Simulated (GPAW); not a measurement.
## How the Hubbard U moves the magnetism of VS2 monolayer

Aim: see how far moments and order energies of VS2 monolayer move with the Hubbard U, and what each rung costs.

Main program and level: GPAW 26.7.0; PBE with several values of U; plane waves with GPAW's PAW setups, scalar-relativistic.

## 1. Starting point

The cell holds 3 atoms: 1 V and 2 S. Cell: a = 3.270 Å, b = 3.270 Å, c = 17.840 Å, α = 90.0°, β = 90.0°, γ = 120.0°. It derives from VS2. one layer cut from the bulk crystal, unrelaxed, 15 A of vacuum. Vacuum lies along c.

## 2. Rung 1 (no U), start ferro +

Each rung takes a larger U, to see how far the results hang on a number that is chosen.

order1.py reads:

```python
import json
import numpy as np
from ase import Atoms
from ase.parallel import paropen, parprint
from gpaw import GPAW

atoms = Atoms(['V', 'S', 'S'],
    cell=[[3.269665, 0.0, 0.0],
         [-1.634833, 2.831613, 0.0],
         [0.0, 0.0, 17.840478]],
    scaled_positions=[[0.0, 0.0, 0.5],
         [0.333333, 0.666667, 0.420392],
         [0.666667, 0.333333, 0.579608]],
    pbc=True,
    magmoms=[2.0, 0.0, 0.0])
atoms.calc = GPAW(mode={'name': 'pw', 'ecut': 550},
    xc='PBE',
    kpts={'size': (8, 8, 1), 'gamma': True},
    occupations={'name': 'fermi-dirac', 'width': 0.01},
    convergence={'density': 1e-05, 'energy': 1e-05},
    maxiter=200,
    symmetry={'tolerance': 1e-4},
    txt='order1.txt')
e = atoms.get_potential_energy(force_consistent=True)
res = {'free_energy': e, 'energy_sigma0': atoms.get_potential_energy(), 'fermi_energy': atoms.calc.get_fermi_level()}
res['moments'] = atoms.get_magnetic_moments().tolist()
res['total'] = atoms.get_magnetic_moment()
parprint('site moments (muB):', np.round(res['moments'], 3))
parprint(f"total moment: {res['total']:.3f} muB")
parprint(f'free energy: {e:.6f} eV')
atoms.calc.write('order1.gpw')
with paropen('results.json', 'w') as f:
    json.dump(res, f)
```

Launch:

```bash
$ OMP_NUM_THREADS=1 python3 order1.py > order1.log
```

The program printed:

```text
gpaw.KohnShamConvergenceError

--- order1.txt ---
Input parameters:
  mode=PW(ecut=550),
  convergence={'density': 1e-05, 'energy': 1e-05},
  kpts=MonkhorstPack(size=(8, 8, 1), gamma=True),
  maxiter=200,
  occupations=Occupations(name='fermi-dirac', width=0.01),
  symmetry=Symmetry(tolerance=0.0001),
  xc=XC(name='PBE')

Diagonalizing LCAO Hamiltonian
Converting LCAO to pw mode

            S

       V S

Atoms  # Å, Bohr magnetons
|   | symbol |         x |        y |         z |    initial magnetic moments |
|---|--------|-----------|----------|-----------|-----------------------------|
| 0 |      V |  0.000000 | 0.000000 |  8.920239 | ( 0.0000,  0.0000,  2.0000) |
| 1 |      S | -0.000002 | 1.887743 |  7.499994 | ( 0.0000,  0.0000,  0.0000) |
| 2 |      S |  1.634834 | 0.943870 | 10.340484 | ( 0.0000,  0.0000,  0.0000) |

Number of symmetries: 12

BZ-sampling:
  Number of BZ points: 64
  Number of IBZ points: 10

  Monkhorst-Pack size: [8, 8, 1]
  Monkhorst-Pack shift: [0.0625, 0.0625, 0.0]

Plane wave coefficients: 4881
Cutoff: 550.0 eV

Spin-components: 2 (collinear spins)
Bands:           21
Projectors:      16
Spin-degeneracy: 1
Datatype:        complex128

Parallelization:
  kpt:    1
  domain: 1
  band:   1

Density:
  Valence electrons: 25.0
  Components: 2
  Grid points: [18 18 98]
  Charge: 0.0  # |e|

Potential:
  Grid points: [18 18 98]

[... setups left out ...]
Reference energy: -47535.735357  # eV

convergence criteria:
- Maximum integral of absolute [dens]ity change: 1e-05 electrons / valence electron
- Maximum [total energy] change in last 3 cyles: 1e-05 eV / valence electron
- Maximum integral of absolute [eigenst]ate change: 4e-08 eV^2 / valence electron
maximum number of iterations: 200

SCF iterations
|iter     |      energy | eigst |  dens |  magmom |
|---------|-------------|-------|-------|---------|
|iter:   1|       0s |  -19.518142 | +0.39 |       |  +2.0017|
|iter:   2|       1s |  -19.422569 | -0.97 | -0.95 |  +1.9516|
|iter:   3|       2s |  -19.221649 | -1.34 | -1.00 |  +1.5616|
|iter:   4|       3s |  -19.207929 | -1.87 | -1.20 |  +1.2450|
|iter:   5|       4s |  -19.217355 | -2.36 | -1.53 |  +1.1264|
|iter:   6|       6s |  -19.230134 | -2.84 | -1.60 |  +0.8122|
|iter:   7|       7s |  -19.234194 | -3.40 | -2.10 |  +0.7505|
|iter:   8|       8s |  -19.234763 | -4.12 | -2.43 |  +0.7630|
|iter:   9|       9s |  -19.234851 | -4.30 | -2.81 |  +0.7631|
|iter:  10|      10s |  -19.234898c| -4.80 | -3.13 |  +0.7517|
[... 180 iterations left out ...]
|iter: 191|     220s |  -19.234882c| -5.08 | -3.00 |  +0.7755|
|iter: 192|     221s |  -19.234886c| -5.76 | -3.25 |  +0.7868|
|iter: 193|     222s |  -19.235817 | -4.07 | -3.17 |  +0.7121|
|iter: 194|     223s |  -19.235066 | -4.92 | -2.57 |  +0.7352|
|iter: 195|     225s |  -19.234864 | -4.83 | -2.79 |  +0.7627|
|iter: 196|     226s |  -19.234888c| -5.25 | -3.22 |  +0.7798|
|iter: 197|     227s |  -19.234864c| -5.17 | -3.24 |  +0.7599|
|iter: 198|     228s |  -19.234888c| -5.23 | -3.11 |  +0.7798|
|iter: 199|     229s |  -19.234889c| -6.30 | -3.24 |  +0.7814|
|iter: 200|     230s |  -19.234887c| -6.99 | -3.23 |  +0.7789|
```

The job ended after 3.9 min (1 MPI rank of AMD EPYC 9R45, shared host; peak memory 0.26 GiB).

The run stopped without converging, so none of its numbers is a property of the system.

A smaller mixing step or another start is the usual next try.

## 3. Rung 1 (no U), start antiferro q=(0,1/2,0) +-

The second start gives the energy difference between the two end states, the quantity that is followed up the ladder. Its q is in fractions of the reciprocal vectors of the first run's cell.

order2.py reads:

```python
import json
import numpy as np
from ase import Atoms
from ase.parallel import paropen, parprint
from gpaw import GPAW

atoms = Atoms(['V', 'V', 'S', 'S', 'S', 'S'],
    cell=[[3.269665, 0.0, 0.0],
         [-3.269666, 5.663226, 0.0],
         [0.0, 0.0, 17.840478]],
    scaled_positions=[[0.0, 0.0, 0.5],
         [0.0, 0.5, 0.5],
         [0.333333, 0.3333335, 0.420392],
         [0.333333, 0.8333335, 0.420392],
         [0.666667, 0.1666665, 0.579608],
         [0.666667, 0.6666665, 0.579608]],
    pbc=True,
    magmoms=[2.0, -2.0, 0.0, 0.0, 0.0, 0.0])
atoms.calc = GPAW(mode={'name': 'pw', 'ecut': 550},
    xc='PBE',
    kpts={'size': (8, 4, 1), 'gamma': True},
    occupations={'name': 'fermi-dirac', 'width': 0.01},
    convergence={'density': 1e-05, 'energy': 1e-05},
    maxiter=200,
    symmetry={'tolerance': 1e-4},
    txt='order2.txt')
e = atoms.get_potential_energy(force_consistent=True)
res = {'free_energy': e, 'energy_sigma0': atoms.get_potential_energy(), 'fermi_energy': atoms.calc.get_fermi_level()}
res['moments'] = atoms.get_magnetic_moments().tolist()
res['total'] = atoms.get_magnetic_moment()
parprint('site moments (muB):', np.round(res['moments'], 3))
parprint(f"total moment: {res['total']:.3f} muB")
parprint(f'free energy: {e:.6f} eV')
atoms.calc.write('order2.gpw')
with paropen('results.json', 'w') as f:
    json.dump(res, f)
```

Launch:

```bash
$ OMP_NUM_THREADS=1 python3 order2.py > order2.log
```

The program printed:

```text
Input parameters:
  mode=PW(ecut=550),
  convergence={'density': 1e-05, 'energy': 1e-05},
  kpts=MonkhorstPack(size=(8, 4, 1), gamma=True),
  maxiter=200,
  occupations=Occupations(name='fermi-dirac', width=0.01),
  symmetry=Symmetry(tolerance=0.0001),
  xc=XC(name='PBE')

Diagonalizing LCAO Hamiltonian
Converting LCAO to pw mode

             S

         V      S
          S
           VS

Atoms  # Å, Bohr magnetons
|   | symbol |         x |        y |         z |    initial magnetic moments |
|---|--------|-----------|----------|-----------|-----------------------------|
| 0 |      V |  0.000000 | 0.000000 |  8.920239 | ( 0.0000,  0.0000,  2.0000) |
| 1 |      V | -1.634833 | 2.831613 |  8.920239 | ( 0.0000,  0.0000, -2.0000) |
| 2 |      S | -0.000002 | 1.887743 |  7.499994 | ( 0.0000,  0.0000,  0.0000) |
| 3 |      S | -1.634835 | 4.719356 |  7.499994 | ( 0.0000,  0.0000,  0.0000) |
| 4 |      S |  1.634834 | 0.943870 | 10.340484 | ( 0.0000,  0.0000,  0.0000) |
| 5 |      S |  0.000001 | 3.775483 | 10.340484 | ( 0.0000,  0.0000,  0.0000) |

Number of symmetries: 2

BZ-sampling:
  Number of BZ points: 32
  Number of IBZ points: 18

  Monkhorst-Pack size: [8, 4, 1]
  Monkhorst-Pack shift: [0.0625, 0.125, 0.0]

Plane wave coefficients: 9737
Cutoff: 550.0 eV

Spin-components: 2 (collinear spins)
Bands:           34
Projectors:      32
Spin-degeneracy: 1
Datatype:        complex128

Parallelization:
  kpt:    1
  domain: 1
  band:   1

Density:
  Valence electrons: 50.0
  Components: 2
  Grid points: [18 36 98]
  Charge: 0.0  # |e|

Potential:
  Grid points: [18 36 98]

[... setups left out ...]
Reference energy: -95071.470714  # eV

convergence criteria:
- Maximum integral of absolute [dens]ity change: 1e-05 electrons / valence electron
- Maximum [total energy] change in last 3 cyles: 1e-05 eV / valence electron
- Maximum integral of absolute [eigenst]ate change: 4e-08 eV^2 / valence electron
maximum number of iterations: 200

SCF iterations
|iter     |      energy | eigst |  dens |  magmom |
|---------|-------------|-------|-------|---------|
|iter:   1|       0s |  -38.806179 | +0.45 |       |  +0.0000|
|iter:   2|       7s |  -38.643069 | -0.84 | -0.96 |  -0.0000|
|iter:   3|      13s |  -38.321861 | -1.05 | -1.02 |  +0.0000|
|iter:   4|      20s |  -38.279621 | -1.66 | -1.17 |  -0.0000|
|iter:   5|      27s |  -38.324654 | -2.28 | -1.56 |  +0.0000|
|iter:   6|      34s |  -38.341940 | -2.71 | -1.71 |  -0.0000|
[...]
[... 71 iterations left out ...]
[...]
|iter:  85|     572s |  -38.358889c| -4.97 | -3.12 |  +0.0013|
[...]
|iter:  87|     586s |  -38.359119 | -3.86 | -2.81 |  +0.0022|
|iter:  88|     593s |  -38.359539 | -3.88 | -3.02 |  -0.0212|
|iter:  89|     599s |  -38.358611 | -3.67 | -2.88 |  +0.0013|
|iter:  90|     606s |  -38.358701 | -4.66 | -3.05 |  -0.0030|
|iter:  91|     613s |  -38.358955c| -4.01 | -3.15 |  -0.0173|
```

Run time: 11 min. Hardware: 1 MPI rank; peak memory 0.56 GiB.

The run was cut off at its time limit.

It was cut off while still iterating. More time helps where the residual falls; where it has stalled, the mixing must change.

## 4. Rung 2 (U = 1.5 eV on V d), start ferro +

order1.py is the script of step 2 with these lines changed:

```diff
@@ -21,2 +21,3 @@
     maxiter=200,
+    setups={'V': ':d,1.5'},
     symmetry={'tolerance': 1e-4},
```

Launch:

```bash
$ OMP_NUM_THREADS=1 python3 order1.py > order1.log
```

The program printed:

```text
site moments (muB): [ 1.147 -0.104 -0.104]
total moment: 1.000 muB
free energy: -17.757612 eV

--- order1.txt ---
Input parameters:
  mode=PW(ecut=550),
  convergence={'density': 1e-05, 'energy': 1e-05},
  kpts=MonkhorstPack(size=(8, 8, 1), gamma=True),
  maxiter=200,
  occupations=Occupations(name='fermi-dirac', width=0.01),
  setups={'V': ':d,1.5'},
  symmetry=Symmetry(tolerance=0.0001),
  xc=XC(name='PBE')

[...]
|         18 |         3.581 |     0.000 |         3.605 |     0.000 |
|         19 |         4.413 |     0.000 |         4.454 |     0.000 |
|         20 |         4.813 |     0.000 |         4.997 |     0.000 |

Gap: 0.134 eV
Transition (v -> c):
  (s=1, k=0, n=11, [0.00, 0.00, 0.00]) -> (s=0, k=9, n=13, [0.50, 0.50, 0.00])
Direct/indirect transitions are different
Direct gap: 0.208 eV
Transition at: (s=1->0, k=0, n=11, [0.00, 0.00, 0.00])


[key lines of the parts left out:]
Free energy:     -17.757612
Converged in 17 steps
dipole moment: (-3.971415, -6.878695, 0.000002)  # |e|*Ang
Fermi level: -1.597
```

It took 21 s on 1 MPI rank; peak memory 0.25 GiB.

Read from the output:

| Item | Value |
| --- | --- |
| magnetization | 1.000 μB |
| final state | ferromagnetic |
| largest moment | 1.147 μB |

After 17 cycles the largest moment stands at 1.15 μB.

## 5. Rung 2 (U = 1.5 eV on V d), start antiferro q=(0,1/2,0) +-

order2.py is the script of step 3 with these lines changed:

```diff
@@ -24,2 +24,3 @@
     maxiter=200,
+    setups={'V': ':d,1.5'},
     symmetry={'tolerance': 1e-4},
```

Launch:

```bash
$ OMP_NUM_THREADS=1 python3 order2.py > order2.log
```

The program printed:

```text
site moments (muB): [ 1.045 -1.045  0.024 -0.024 -0.024  0.024]
total moment: -0.000 muB
free energy: -35.429232 eV

--- order2.txt ---
Input parameters:
  mode=PW(ecut=550),
  convergence={'density': 1e-05, 'energy': 1e-05},
  kpts=MonkhorstPack(size=(8, 4, 1), gamma=True),
  maxiter=200,
  occupations=Occupations(name='fermi-dirac', width=0.01),
  setups={'V': ':d,1.5'},
  symmetry=Symmetry(tolerance=0.0001),
[...]
|         19 |        -3.988 |     1.000 |        -3.988 |     1.000 |
[...]
|         29 |         0.335 |     0.000 |         0.335 |     0.000 |
|         30 |         1.460 |     0.000 |         1.460 |     0.000 |
|         31 |         1.668 |     0.000 |         1.668 |     0.000 |
|        ... |               |           |               |           |
|         33 |         2.043 |     0.000 |         2.043 |     0.000 |

No gap
No difference between direct/indirect transitions


[key lines of the parts left out:]
Free energy:     -35.429232
Converged in 20 steps
dipole moment: (-7.935138, -13.744067, 0.000007)  # |e|*Ang
Fermi level: -1.845
```

Run time: 2.3 min. Hardware: 1 MPI rank; peak memory 0.55 GiB.

Numbers from this step:

```yaml
magnetization: 0 μB
final_state: antiferromagnetic
largest_moment: 1.045 μB
```

This start lies +43.0 meV a seeded atom from the first; its largest moment is 1.05 μB.

## 6. Rung 3 (U = 3 eV on V d), start ferro +

order1.py is the script of step 4 with these lines changed:

```diff
@@ -21,3 +21,3 @@
     maxiter=200,
-    setups={'V': ':d,1.5'},
+    setups={'V': ':d,3.0'},
     symmetry={'tolerance': 1e-4},
```

Launch:

```bash
$ OMP_NUM_THREADS=1 python3 order1.py > order1.log
```

The program printed:

```text
site moments (muB): [ 1.188 -0.103 -0.103]
total moment: 1.000 muB
free energy: -16.493335 eV

--- order1.txt ---
Input parameters:
  mode=PW(ecut=550),
  convergence={'density': 1e-05, 'energy': 1e-05},
  kpts=MonkhorstPack(size=(8, 8, 1), gamma=True),
  maxiter=200,
  occupations=Occupations(name='fermi-dirac', width=0.01),
  setups={'V': ':d,3.0'},
  symmetry=Symmetry(tolerance=0.0001),
  xc=XC(name='PBE')

[...]
|         17 |         3.269 |     0.000 |         3.403 |     0.000 |
|         18 |         3.598 |     0.000 |         3.622 |     0.000 |
|         19 |         4.427 |     0.000 |         4.483 |     0.000 |
|         20 |         4.793 |     0.000 |         4.936 |     0.000 |

Gap: 0.203 eV
Transition (v -> c):
  (s=1, k=0, n=11, [0.00, 0.00, 0.00]) -> (s=0, k=0, n=13, [0.00, 0.00, 0.00])
No difference between direct/indirect transitions


[key lines of the parts left out:]
Free energy:     -16.493335
Converged in 19 steps
dipole moment: (-3.974118, -6.883376, 0.000003)  # |e|*Ang
Fermi level: -1.557
```

It took 24 s on 1 MPI rank; peak memory 0.25 GiB.

Read from the output:

| Property | Result |
| --- | --- |
| magnetization | 1.0000 μB |
| final state | ferromagnetic |
| largest moment | 1.188 μB |

The largest moment moves by +0.04 μB from rung 2, at 1.1 times its CPU time.

## 7. Rung 3 (U = 3 eV on V d), start antiferro q=(0,1/2,0) +-

order2.py is the script of step 5 with these lines changed:

```diff
@@ -24,3 +24,3 @@
     maxiter=200,
-    setups={'V': ':d,1.5'},
+    setups={'V': ':d,3.0'},
     symmetry={'tolerance': 1e-4},
```

Launch:

```bash
$ OMP_NUM_THREADS=1 python3 order2.py > order2.log
```

The program printed:

```text
site moments (muB): [ 1.319 -1.319  0.023 -0.023 -0.023  0.023]
total moment: 0.000 muB
free energy: -32.920792 eV

--- order2.txt ---
Input parameters:
  mode=PW(ecut=550),
  convergence={'density': 1e-05, 'energy': 1e-05},
  kpts=MonkhorstPack(size=(8, 4, 1), gamma=True),
  maxiter=200,
  occupations=Occupations(name='fermi-dirac', width=0.01),
  setups={'V': ':d,3.0'},
  symmetry=Symmetry(tolerance=0.0001),
[...]
|         19 |        -3.994 |     1.000 |        -3.994 |     1.000 |
[...]
|         29 |         0.918 |     0.000 |         0.918 |     0.000 |
|         30 |         1.651 |     0.000 |         1.651 |     0.000 |
|         31 |         1.837 |     0.000 |         1.837 |     0.000 |
|        ... |               |           |               |           |
|         33 |         2.293 |     0.000 |         2.293 |     0.000 |

No gap
No difference between direct/indirect transitions


[key lines of the parts left out:]
Free energy:     -32.920792
Converged in 24 steps
dipole moment: (-7.921717, -13.720819, 0.000007)  # |e|*Ang
Fermi level: -2.156
```

The job ended after 2.7 min (1 MPI rank; peak memory 0.55 GiB).

Numbers from this step:

```
magnetization  : 0 μB
final state    : antiferromagnetic
largest moment : 1.319 μB
```

This start lies +32.9 meV a seeded atom from the first, a change of -10.1 meV since rung 2; its largest moment is 1.32 μB.

## 8. Rung 4 (U = 4.5 eV on V d), start ferro +

order1.py is the script of step 6 with these lines changed:

```diff
@@ -21,3 +21,3 @@
     maxiter=200,
-    setups={'V': ':d,3.0'},
+    setups={'V': ':d,4.5'},
     symmetry={'tolerance': 1e-4},
```

Launch:

```bash
$ OMP_NUM_THREADS=1 python3 order1.py > order1.log
```

The program printed:

```text
site moments (muB): [ 1.248 -0.114 -0.114]
total moment: 1.000 muB
free energy: -15.394722 eV

--- order1.txt ---
Input parameters:
  mode=PW(ecut=550),
  convergence={'density': 1e-05, 'energy': 1e-05},
  kpts=MonkhorstPack(size=(8, 8, 1), gamma=True),
  maxiter=200,
  occupations=Occupations(name='fermi-dirac', width=0.01),
  setups={'V': ':d,4.5'},
  symmetry=Symmetry(tolerance=0.0001),
  xc=XC(name='PBE')

[...]
|         17 |         3.279 |     0.000 |         3.441 |     0.000 |
|         18 |         3.620 |     0.000 |         3.631 |     0.000 |
|         19 |         4.437 |     0.000 |         4.504 |     0.000 |
|         20 |         4.781 |     0.000 |         4.890 |     0.000 |

Gap: 0.176 eV
Transition (v -> c):
  (s=0, k=0, n=12, [0.00, 0.00, 0.00]) -> (s=0, k=0, n=13, [0.00, 0.00, 0.00])
No difference between direct/indirect transitions


[key lines of the parts left out:]
Free energy:     -15.394722
Converged in 18 steps
dipole moment: (-3.979362, -6.892460, 0.000003)  # |e|*Ang
Fermi level: -1.523
```

Elapsed: 23 s, on 1 MPI rank; peak memory 0.25 GiB.

Numbers from this step:

* magnetization: 1.0000 μB
* final state: ferromagnetic
* largest moment: 1.248 μB

The largest moment moves by +0.06 μB from rung 3, at 0.96 times its CPU time.

## 9. Rung 4 (U = 4.5 eV on V d), start antiferro q=(0,1/2,0) +-

order2.py is the script of step 7 with these lines changed:

```diff
@@ -24,3 +24,3 @@
     maxiter=200,
-    setups={'V': ':d,3.0'},
+    setups={'V': ':d,4.5'},
     symmetry={'tolerance': 1e-4},
```

Launch:

```bash
$ OMP_NUM_THREADS=1 python3 order2.py > order2.log
```

The program printed:

```text
site moments (muB): [ 1.647 -1.647  0.035 -0.035 -0.035  0.035]
total moment: 0.000 muB
free energy: -30.830196 eV

--- order2.txt ---
Input parameters:
  mode=PW(ecut=550),
  convergence={'density': 1e-05, 'energy': 1e-05},
  kpts=MonkhorstPack(size=(8, 4, 1), gamma=True),
  maxiter=200,
  occupations=Occupations(name='fermi-dirac', width=0.01),
  setups={'V': ':d,4.5'},
  symmetry=Symmetry(tolerance=0.0001),
[...]
|         19 |        -4.030 |     1.000 |        -4.030 |     1.000 |
[...]
|         29 |         1.522 |     0.000 |         1.521 |     0.000 |
|         30 |         2.229 |     0.000 |         2.229 |     0.000 |
|         31 |         2.321 |     0.000 |         2.321 |     0.000 |
|        ... |               |           |               |           |
|         33 |         2.810 |     0.000 |         2.810 |     0.000 |

No gap
No difference between direct/indirect transitions


[key lines of the parts left out:]
Free energy:     -30.830196
Converged in 36 steps
dipole moment: (-7.878911, -13.646668, 0.000007)  # |e|*Ang
Fermi level: -2.610
```

Wall time 4.1 min (1 MPI rank); peak memory 0.55 GiB.

This step gave:

* magnetization: 0 μB
* final state: antiferromagnetic
* largest moment: 1.647 μB

This start lies -20.4 meV a seeded atom from the first, a change of -53.3 meV since rung 3; its largest moment is 1.65 μB.

## 10. Rung 5 (U = 6 eV on V d), start ferro +

order1.py is the script of step 8 with these lines changed:

```diff
@@ -21,3 +21,3 @@
     maxiter=200,
-    setups={'V': ':d,4.5'},
+    setups={'V': ':d,6.0'},
     symmetry={'tolerance': 1e-4},
```

Launch:

```bash
$ OMP_NUM_THREADS=1 python3 order1.py > order1.log
```

The program printed:

```text
site moments (muB): [ 1.33  -0.128 -0.128]
total moment: 1.000 muB
free energy: -14.409849 eV

--- order1.txt ---
Input parameters:
  mode=PW(ecut=550),
  convergence={'density': 1e-05, 'energy': 1e-05},
  kpts=MonkhorstPack(size=(8, 8, 1), gamma=True),
  maxiter=200,
  occupations=Occupations(name='fermi-dirac', width=0.01),
  setups={'V': ':d,6.0'},
  symmetry=Symmetry(tolerance=0.0001),
  xc=XC(name='PBE')

[...]
|         17 |         3.290 |     0.000 |         3.482 |     0.000 |
|         18 |         3.642 |     0.000 |         3.635 |     0.000 |
|         19 |         4.447 |     0.000 |         4.525 |     0.000 |
|         20 |         4.785 |     0.000 |         4.838 |     0.000 |

Gap: 0.425 eV
Transition (v -> c):
  (s=0, k=0, n=12, [0.00, 0.00, 0.00]) -> (s=0, k=7, n=13, [0.50, 0.25, 0.00])
Direct/indirect transitions are different
Direct gap: 0.440 eV
Transition at: (s=0, k=0, n=12, [0.00, 0.00, 0.00])


[key lines of the parts left out:]
Free energy:     -14.409849
Converged in 22 steps
dipole moment: (-3.983452, -6.899543, 0.000003)  # |e|*Ang
Fermi level: -1.207
```

It took 27 s on 1 MPI rank; peak memory 0.25 GiB.

Read from the output:

```
magnetization  : 1.000 μB
final state    : ferromagnetic
largest moment : 1.330 μB
```

The largest moment moves by +0.08 μB from rung 4, at 1.2 times its CPU time.

[end of part 1 of 2]

[Logs and program files are shortened in this print: banners, set-up blocks, solver, clock and traceback lines can be left out without a mark of their own.]

[Logs are printed without paths, hosts, clocks, repeated set-up lines and the standing remarks that a program may print on its own settings, such as how far it seeks lower states.]

[Hosts, paths, dates, database ids (printed as entryN), source tags and the programs' standing remarks are cut or masked in the printed files.]

[Where a cell is said to come from a database of computed structures, the database is the Materials Project.]
